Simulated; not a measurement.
# HfS2: converging an optical spectrum

Numerical settings are varied one series at a time, to find where the response of HfS2 stops changing and what that costs.

Calculated with an electronic-structure code; DFT, PBE, plane-wave PAW, default files, scalar-relativistic, independent-particle optical response without local fields.

## Step 1: The structure

The structure is trigonal, space group P-3m1 (No. 164). The conventional cell has a = 3.640 Å, b = 3.640 Å, c = 6.056 Å, α = 90.00°, β = 90.00°, γ = 120.00°. Nearest to Hf lie 6 S at 2.54 Å. S has 3 Hf at 2.54 Å nearest. Farther neighbours and most contacts between anions are not listed.

## Step 2: Ground state and bands

First the ground state: is it a metal or has it a gap?

Contents of input.yaml:

```yaml
crystal:
  lattice:
    - [3.63966418, 0.0, 0.0]
    - [-1.81983209, 3.1520416411, 0.0]
    - [0.0, 0.0, 6.05556247]
  atoms:
    - { symbol: Hf, position: [0.0, 0.0, 0.0] }
    - { symbol: S, position: [0.3333333333, 0.6666666667, 0.23604795] }
    - { symbol: S, position: [0.6666666667, 0.3333333333, 0.76395205] }
kpoints:
  mp_grid: { grid: [7, 7, 4] }
  band_path:
    path:
      - [[0.0, 0.0, 0.0], [0.5, 0.0, 0.0], [0.33333333, 0.33333333, 0.0], [0.0, 0.0, 0.0], [0.0, 0.0, 0.5], [0.5, 0.0, 0.5], [0.33333333, 0.33333333, 0.5], [0.0, 0.0, 0.5]]
      - [[0.5, 0.0, 0.5], [0.5, 0.0, 0.0]]
      - [[0.33333333, 0.33333333, 0.0], [0.33333333, 0.33333333, 0.5]]
    npoints: 5
scf:
  occupations: { method: fermi_dirac, width: 0.05 }
  n_extra_bands: 7
hamiltonian:
  xc: pbe
  pseudopotentials: { kind: paw }
output:
  forces: true
  stress: true
  populations: true
  write_bands: true
```

On the command line:

```sh
$ dft run input.yaml --threads 4 --pin off --max-ram 8192MiB --backend cpu --events-out ev --progress --plain --runs-dir out
```

The program printed:

```text
[...]
Crystal: 3 atoms, lattice volume = 69.472 Å³
Basis set: ecut = 420 eV, 1317 PW (Γ), exchange–correlation on 50×50×90 points (8 copies of the dense FFT grid, shifted against one another)
Bands: 26, of which v1, the nominal top of the filled ones, is band 19 counted from 1 (18 counted from 0)
[...]
Space group: P-3m1 (ITA 164), of the structure as read, at distance tolerance 4.1e-5 Å
k-points: 28 of 196
[...]
preconditioner: auto → Resta (q_TF=auto, 2.467 Å⁻¹)  ε∞=4.4  [insulator: Δε(μ)=1.227 eV  Ē_g=13.225 eV  σ=0.050 eV  W_gap=1.00  n_scr=22 (ndim 8)  ℏωp=24.4 eV  f_vac=0.109  D(μ)=0.00/eV (n_scr^D=0)  ε∞_Penn≈4.4]
[...]
SCF 1 converged in 8 iterations: F = -17530.184606 eV  dr2 = 9.13e-9
[...]
SCF converged after 8 iterations
Free energy (F): -17530.184606 eV
[...]
Fermi energy:    9.024072 eV
[...]
```

Elapsed: 1.2 s, on 4 threads of Arm Neoverse V2, shared host; peak memory 0.54 GiB.

There is a gap, 1.18 eV on the path, so no carriers' term is needed. The cell is left with a pressure of 1.9 GPa and forces up to 0.21 eV/Å, as it stands unrelaxed at this level.

## Step 3: Spectrum

The spectrum is a sum over vertical transitions between filled and empty bands at the fixed density, so many empty bands are needed.

input.yaml, the sections that differ from step 2:

```yaml
kpoints:
  mp_grid: { grid: [7, 7, 4] }
scf:
  occupations: { method: fixed }
output:
  optics:
    e_range: [0, 15]
    de: 0.05
    sigma: 0.15
    nscf_kmesh: { grid: [12, 12, 6] }
    bands: { spectra_wanted_up_to: 15 }
# crystal, hamiltonian: as in step 2
```

The program printed:

```text
[...]
Crystal: 3 atoms, lattice volume = 69.472 Å³
Basis set: ecut = 420 eV, 1317 PW (Γ)
Bands: 23, of which v1, the nominal top of the filled ones, is band 19 counted from 1 (18 counted from 0)
[...]
k-points: 28 of 196
[...]
SCF 1 converged in 10 iterations: F = -17530.184655 eV  dr2 = 1.77e-12
[...]
SCF converged after 10 iterations
Free energy (F): -17530.184655 eV
[...]
Fermi energy:    8.409128 eV
[...]
(head of the table of spectra)
# eps_inf(xx yy zz) = 10.409470 10.409470 7.111082
# eps_inf_bands = all
# eps_inf_summed_bands(xx yy zz) = 10.371274 10.371274 7.071877
# eps_inf_completed(xx yy zz) = 10.409470 10.409470 7.111082
# k_sum = mesh_cells
# eps2_relative_error = 0.0005
# eps_inf_relative_error = 0.0039
# f_sum_n_eff(xx yy zz) = 21.413683 21.413683 21.376574 of n_electrons = 38.000000
# f_sum_n_eff_momentum_only(xx yy zz) = 23.250778 23.250778 23.235393
# n_bands = 44
# n_bands_set_by = photon_energy
# valid_up_to_ev = 21.436731
# loss_band_truncation_warned_of = loss_summed_bands_xx loss_summed_bands_yy
# evaluated_top_ev = 87.400000
# all_electron_strengths = true
# band_completion = completed
# lanczos_steps = 6
# wanted_up_to_ev = 15.000000
# change_inside_cells = 0.0001 (estimated)
```

Run time: 37 s. Hardware: 4 threads; peak memory 1.4 GiB.

The Im ε has structure finer than the step of the table below, so its rows give means over 0.5 eV, whole bins alone (the curve runs from 0 to 15 eV). Peaks (eV: height): E ∥ x or y 2.60: 26.9, 6.25: 10.3; E ∥ z 2.25: 5.41, 6.00: 8.41, 8.65: 8.62, 13.55: 3.21.

Table of Im ε by photon energy; means over each step:

```tsv
photon energy (eV)	E ∥ x or y	E ∥ z
1.0	0	0
1.5	0.00485	0.0126
2.0	3.52	2.92
2.5	21.2	4.59
3.0	12.7	4.02
3.5	4.66	3.48
4.0	3.02	3.58
4.5	4.24	2.99
5.0	5.36	3.99
5.5	9.37	5.97
6.0	9.46	8.14
6.5	9.28	6.97
7.0	7.67	6.93
7.5	5.38	6.81
8.0	4.60	6.89
8.5	4.41	8.06
9.0	3.84	7.30
9.5	3.72	4.81
10.0	3.77	2.82
10.5	2.73	2.33
11.0	1.89	2.10
11.5	1.70	1.91
12.0	1.97	1.80
12.5	2.03	2.11
13.0	2.00	2.33
13.5	2.01	2.90
14.0	1.79	2.24
14.5	1.51	1.38
```

## Step 4: K-mesh of the sum at mesh points

A plain sum over mesh points converges slowly, because sharp features of the joint density of states are sampled at few places.

input.yaml, as its differences from that of step 3:

```diff
@@ -21,3 +21,4 @@
     sigma: 0.15
-    nscf_kmesh: { grid: [12, 12, 6] }
+    nscf_kmesh: { grid: [4, 4, 3] }
+    kdotp_interpolation: "off"
     bands: { spectra_wanted_up_to: 15 }
```

The other runs of the series differ from it in this setting alone.

```tsv
k-mesh of the sum at mesh points	electronic dielectric constant ε∞, mean over x, y and z (by symmetry where fewer were run)	against the last (%)	curve against the last (%)	time	memory (GiB)
4×4×3	12.3	+32.12	54.9	2.4 s	0.51
6×6×3	10.42	+11.88	34.9	3 s	0.53
8×8×4	9.704	+4.24	24.6	4.2 s	0.59
10×10×6	9.445	+1.45	16.3	7 s	0.73
14×14×7	9.324	+0.15	9.4	12 s	0.97
19×19×10	9.31	+0.00	0.0	28 s	1.7
```

The curve's departure is the area between Im ε of a run and of the last, over the area under the last, as far as both reach. Times are for 4 threads of Arm Neoverse V2, shared host.

The Im ε, E ∥ x or y has structure finer than the step of the table below, so its rows give means over 0.5 eV, whole bins alone (the curve runs from 0 to 15 eV). Peaks (eV: height): 4×4×3 2.10: 35.1, 2.65: 56.3, 6.00: 16.6; 10×10×6 2.55: 28.5, 3.25: 12.0, 5.60: 10.2; 19×19×10 2.65: 25.9, 6.30: 10.2.

The runs together, line E ∥ x or y. The Im ε, E ∥ x or y by photon energy; means over each step:

```tsv
photon energy (eV)	4×4×3	10×10×6	19×19×10
1.0	0	0	0
1.5	0.0239	0.0102	0.00556
2.0	19.8	4.68	3.55
2.5	41.7	23.4	20.8
3.0	9.99	8.21	12.6
3.5	1.22	7.46	5.18
4.0	2.07	2.33	2.96
4.5	3.21	4.14	4.19
5.0	4.97	5.49	5.32
5.5	8.63	9.43	9.35
6.0	13.1	9.25	9.43
6.5	11.0	9.53	9.35
7.0	6.24	7.60	7.68
7.5	3.86	5.34	5.33
8.0	5.18	4.55	4.63
8.5	4.33	4.42	4.38
9.0	4.56	3.83	3.87
9.5	2.82	3.88	3.73
10.0	5.10	3.51	3.75
10.5	1.69	2.99	2.74
11.0	1.89	1.79	1.90
11.5	1.78	1.67	1.70
12.0	1.55	2.00	1.96
12.5	2.43	2.01	2.04
13.0	1.91	2.01	2.00
13.5	2.33	2.09	2.01
14.0	1.58	1.68	1.79
14.5	1.83	1.55	1.50
```

From 14×14×7 on, the result stays within 1 % of the last run, at 43 % of its time. The curve still moves by 9 % between the last two runs.

## Step 5: K-mesh with k·p interpolation

Interpolation inside the mesh's cells should converge on much coarser meshes.

input.yaml, as its differences from that of step 4:

```diff
@@ -21,4 +21,3 @@
     sigma: 0.15
-    nscf_kmesh: { grid: [4, 4, 3] }
-    kdotp_interpolation: "off"
+    nscf_kmesh: { grid: [6, 6, 2] }
     bands: { spectra_wanted_up_to: 15 }
```

The other runs of the series differ from it in this setting alone.

```tsv
k-mesh with k·p interpolation	electronic dielectric constant ε∞, mean over x, y and z (by symmetry where fewer were run)	against the last (%)	main peak (eV)	curve against the last (%)	time	memory (GiB)
6×6×2	9.311	+0.02	2.62	0.1	11 s	0.8
6×6×3	9.31	+0.01	2.62	0.0	15 s	0.83
9×9×4	9.309	-0.00	2.62	0.0	39 s	1
12×12×6	9.31	+0.01	2.62	0.0	37 s	1.4
15×15×8	9.309	+0.00	2.62	0.0	50 s	2
```

Times are for 4 threads of Arm Neoverse V2, shared host.

The Im ε, E ∥ x or y has structure finer than the step of the table below, so its rows give means over 0.5 eV, whole bins alone (the curve runs from 0 to 15 eV). Peaks (eV: height): 6×6×2 2.60: 26.9, 6.25: 10.3; 9×9×4 = 15×15×8 2.60: 26.9, 6.25: 10.3.

The runs together, line E ∥ x or y. Im ε, E ∥ x or y against photon energy; means over each step:

```tsv
photon energy (eV)	6×6×2	9×9×4 = 15×15×8
1.0	0	0
1.5	0.00480	0.00482
2.0	3.52	3.51
2.5	21.2	21.2
3.0	12.7	12.7
3.5	4.66	4.66
4.0	3.04	3.03
4.5	4.25	4.24
5.0	5.36	5.35
5.5	9.36	9.36
6.0	9.47	9.46
6.5	9.28	9.28
7.0	7.67	7.67
7.5	5.38	5.38
8.0	4.60	4.60
8.5	4.41	4.41
9.0	3.84	3.84
9.5	3.73	3.72
10.0	3.77	3.77
10.5	2.73	2.73
11.0	1.89	1.89
11.5	1.70	1.70
12.0	1.96	1.97
12.5	2.03	2.03
13.0	2.00	2.00
13.5	2.01	2.01
14.0	1.79	1.79
14.5	1.51	1.51
```

Even the cheapest run, 6×6×2, lies within 1 % of the last. The whole curve is within 5 % from 6×6×2 on.

## Step 6: Number of bands

Each empty band adds transitions at higher energy and a little to the static response.

input.yaml, as its differences from that of step 5:

```diff
@@ -21,3 +21,3 @@
     sigma: 0.15
-    nscf_kmesh: { grid: [6, 6, 2] }
-    bands: { spectra_wanted_up_to: 15 }
+    nscf_kmesh: { grid: [12, 12, 6] }
+    bands: { spectra_wanted_up_to: 6 }
```

The other runs of the series differ from it in this setting alone.

```tsv
number of bands	ε∞ from the summed bands alone	against the last (%)	main peak (eV)	time	memory (GiB)
29 bands	9.04	-2.72	2.62	26 s	1.2
35 bands	9.244	-0.52	2.62	31 s	1.3
44 bands	9.271	-0.23	2.62	37 s	1.4
64 bands	9.284	-0.09	2.62	59 s	1.6
100 bands	9.293	+0.00	2.62	1.9 min	1.9
```

Times are for 4 threads of Arm Neoverse V2, shared host.

The runs together, line E ∥ x or y. Im ε, E ∥ x or y against photon energy; read off at these points:

```tsv
photon energy (eV)	29 bands	44 bands = 100 bands
1.60	1.0e-3	9.9e-4
1.80	0.143	0.143
2.00	2.39	2.38
2.20	8.80	8.79
2.40	17.8	17.8
2.60	27.0	26.9
2.80	20.2	20.2
3.00	11.4	11.4
3.20	7.59	7.59
3.40	5.25	5.25
3.60	3.83	3.83
3.80	3.11	3.11
4.00	2.94	2.94
4.20	3.09	3.09
4.40	3.90	3.90
4.60	4.91	4.91
4.80	3.93	3.93
5.00	4.95	4.95
5.20	7.50	7.50
5.40	8.97	8.97
5.60	10.0	10.0
5.80	9.45	9.45
6.00	9.05	9.05
6.20	10.2	10.2
6.25	10.3	10.3
6.40	9.63	9.63
6.60	8.88	8.88
6.80	8.23	8.24
7.00	7.80	7.80
```

From 35 bands on, the result stays within 1 % of the last run, at 27 % of its time. With the program's estimate for the higher bands added, the runs give 9.310 to 9.313, so the estimate removes most of this error.

## Step 7: Basis size

The basis has to describe filled and empty states alike.

input.yaml, as its differences from that of step 6:

```diff
@@ -16,2 +16,4 @@
   pseudopotentials: { kind: paw }
+basis:
+  ecutwfc: 230.0
 output:
@@ -22,2 +24,2 @@
     nscf_kmesh: { grid: [12, 12, 6] }
-    bands: { spectra_wanted_up_to: 6 }
+    bands: { spectra_wanted_up_to: 15 }
```

The other runs of the series differ from it in this setting alone.

```tsv
basis size	electronic dielectric constant ε∞, mean over x, y and z (by symmetry where fewer were run)	against the last (%)	main peak (eV)	curve against the last (%)	time	memory (GiB)
230 eV	9.408	+1.07	2.61	2.3	29 s	1.3
290 eV	9.365	+0.61	2.62	0.9	32 s	1.3
360 eV	9.319	+0.11	2.62	0.2	34 s	1.4
420 eV	9.31	+0.02	2.62	0.1	37 s	1.4
520 eV	9.308	+0.00	2.62	0.0	41 s	1.5
670 eV	9.308	+0.00	2.62	0.0	51 s	1.6
```

Times are for 4 threads of Arm Neoverse V2, shared host.

From 290 eV on, the result stays within 1 % of the last run, at 61 % of its time. The whole curve is within 5 % from 230 eV on.

## Step 8: K-mesh of the static perturbation run

This series holds local fields and the functional's kernel, unlike the sums above. Perturbation theory needs no empty bands, but the field response converges with the mesh more slowly than the energy.

input.yaml, the sections that differ from step 7:

```yaml
kpoints:
  mp_grid: { grid: [4, 4, 2] }
dielectric:
  field_mesh: kpoints
# crystal, scf, hamiltonian: as in step 7
# basis: removed
# output: removed
```

The other runs of the series differ from it in this setting alone.

```tsv
k-mesh of the static perturbation run	electronic dielectric constant ε∞, mean over x, y and z (by symmetry where fewer were run)	against the last (%)	time	memory (GiB)
4×4×2	6.906	-13.18	3.6 s	0.56
5×5×3	7.344	-7.68	5.7 s	0.6
7×7×4	7.754	-2.52	13 s	0.8
10×10×5	7.955	+0.00	31 s	1.2
```

Times are for 4 threads of Arm Neoverse V2, shared host.

The last two runs still differ by 2.5 %, so the k-mesh of the static perturbation run isn't converged to 1 % within this series.

## Step 9: What came out

```
k-mesh of the sum at mesh points      : 14×14×7 (9.324, 12 s)
k-mesh with k·p interpolation         : 6×6×2 (9.311, 11 s)
number of bands                       : 35 bands (9.244, 31 s)
basis size                            : 290 eV (9.365, 32 s)
k-mesh of the static perturbation run : not converged (7.955, 31 s)
```

In words: Settings that hold the static response within 1 %: k-mesh of the sum at mesh points: 14×14×7; number of bands (summed bands alone): 35 bands; basis size: 290 eV; k-mesh with k·p interpolation: 6×6×2. Not converged here: k-mesh of the static perturbation run. The static response is most sensitive to the k-mesh of the sum at mesh points, where the cheapest run is off by 32.1 %. For the whole curve within 5 %: k-mesh with k·p interpolation: 6×6×2; basis size: 230 eV. Converging each setting alone doesn't prove that they hold together. Convergence concerns the numerics only. In the base spectrum excitons and phonon-assisted transitions are missing, and so are local fields; PBE gaps are as a rule too small, which pulls the onset down and ε∞ up. In the base run ε includes the program's bounded estimate of what the bands above those summed add. Spin-orbit coupling is left out although heavy atoms are present.

[Logs are printed without paths, hosts, clocks, repeated set-up lines and the standing remarks that a program may print on its own settings, such as how far it seeks lower states.]

[Hosts, paths, dates, database ids (printed as entryN), source tags and the programs' standing remarks are cut or masked in the printed files.]
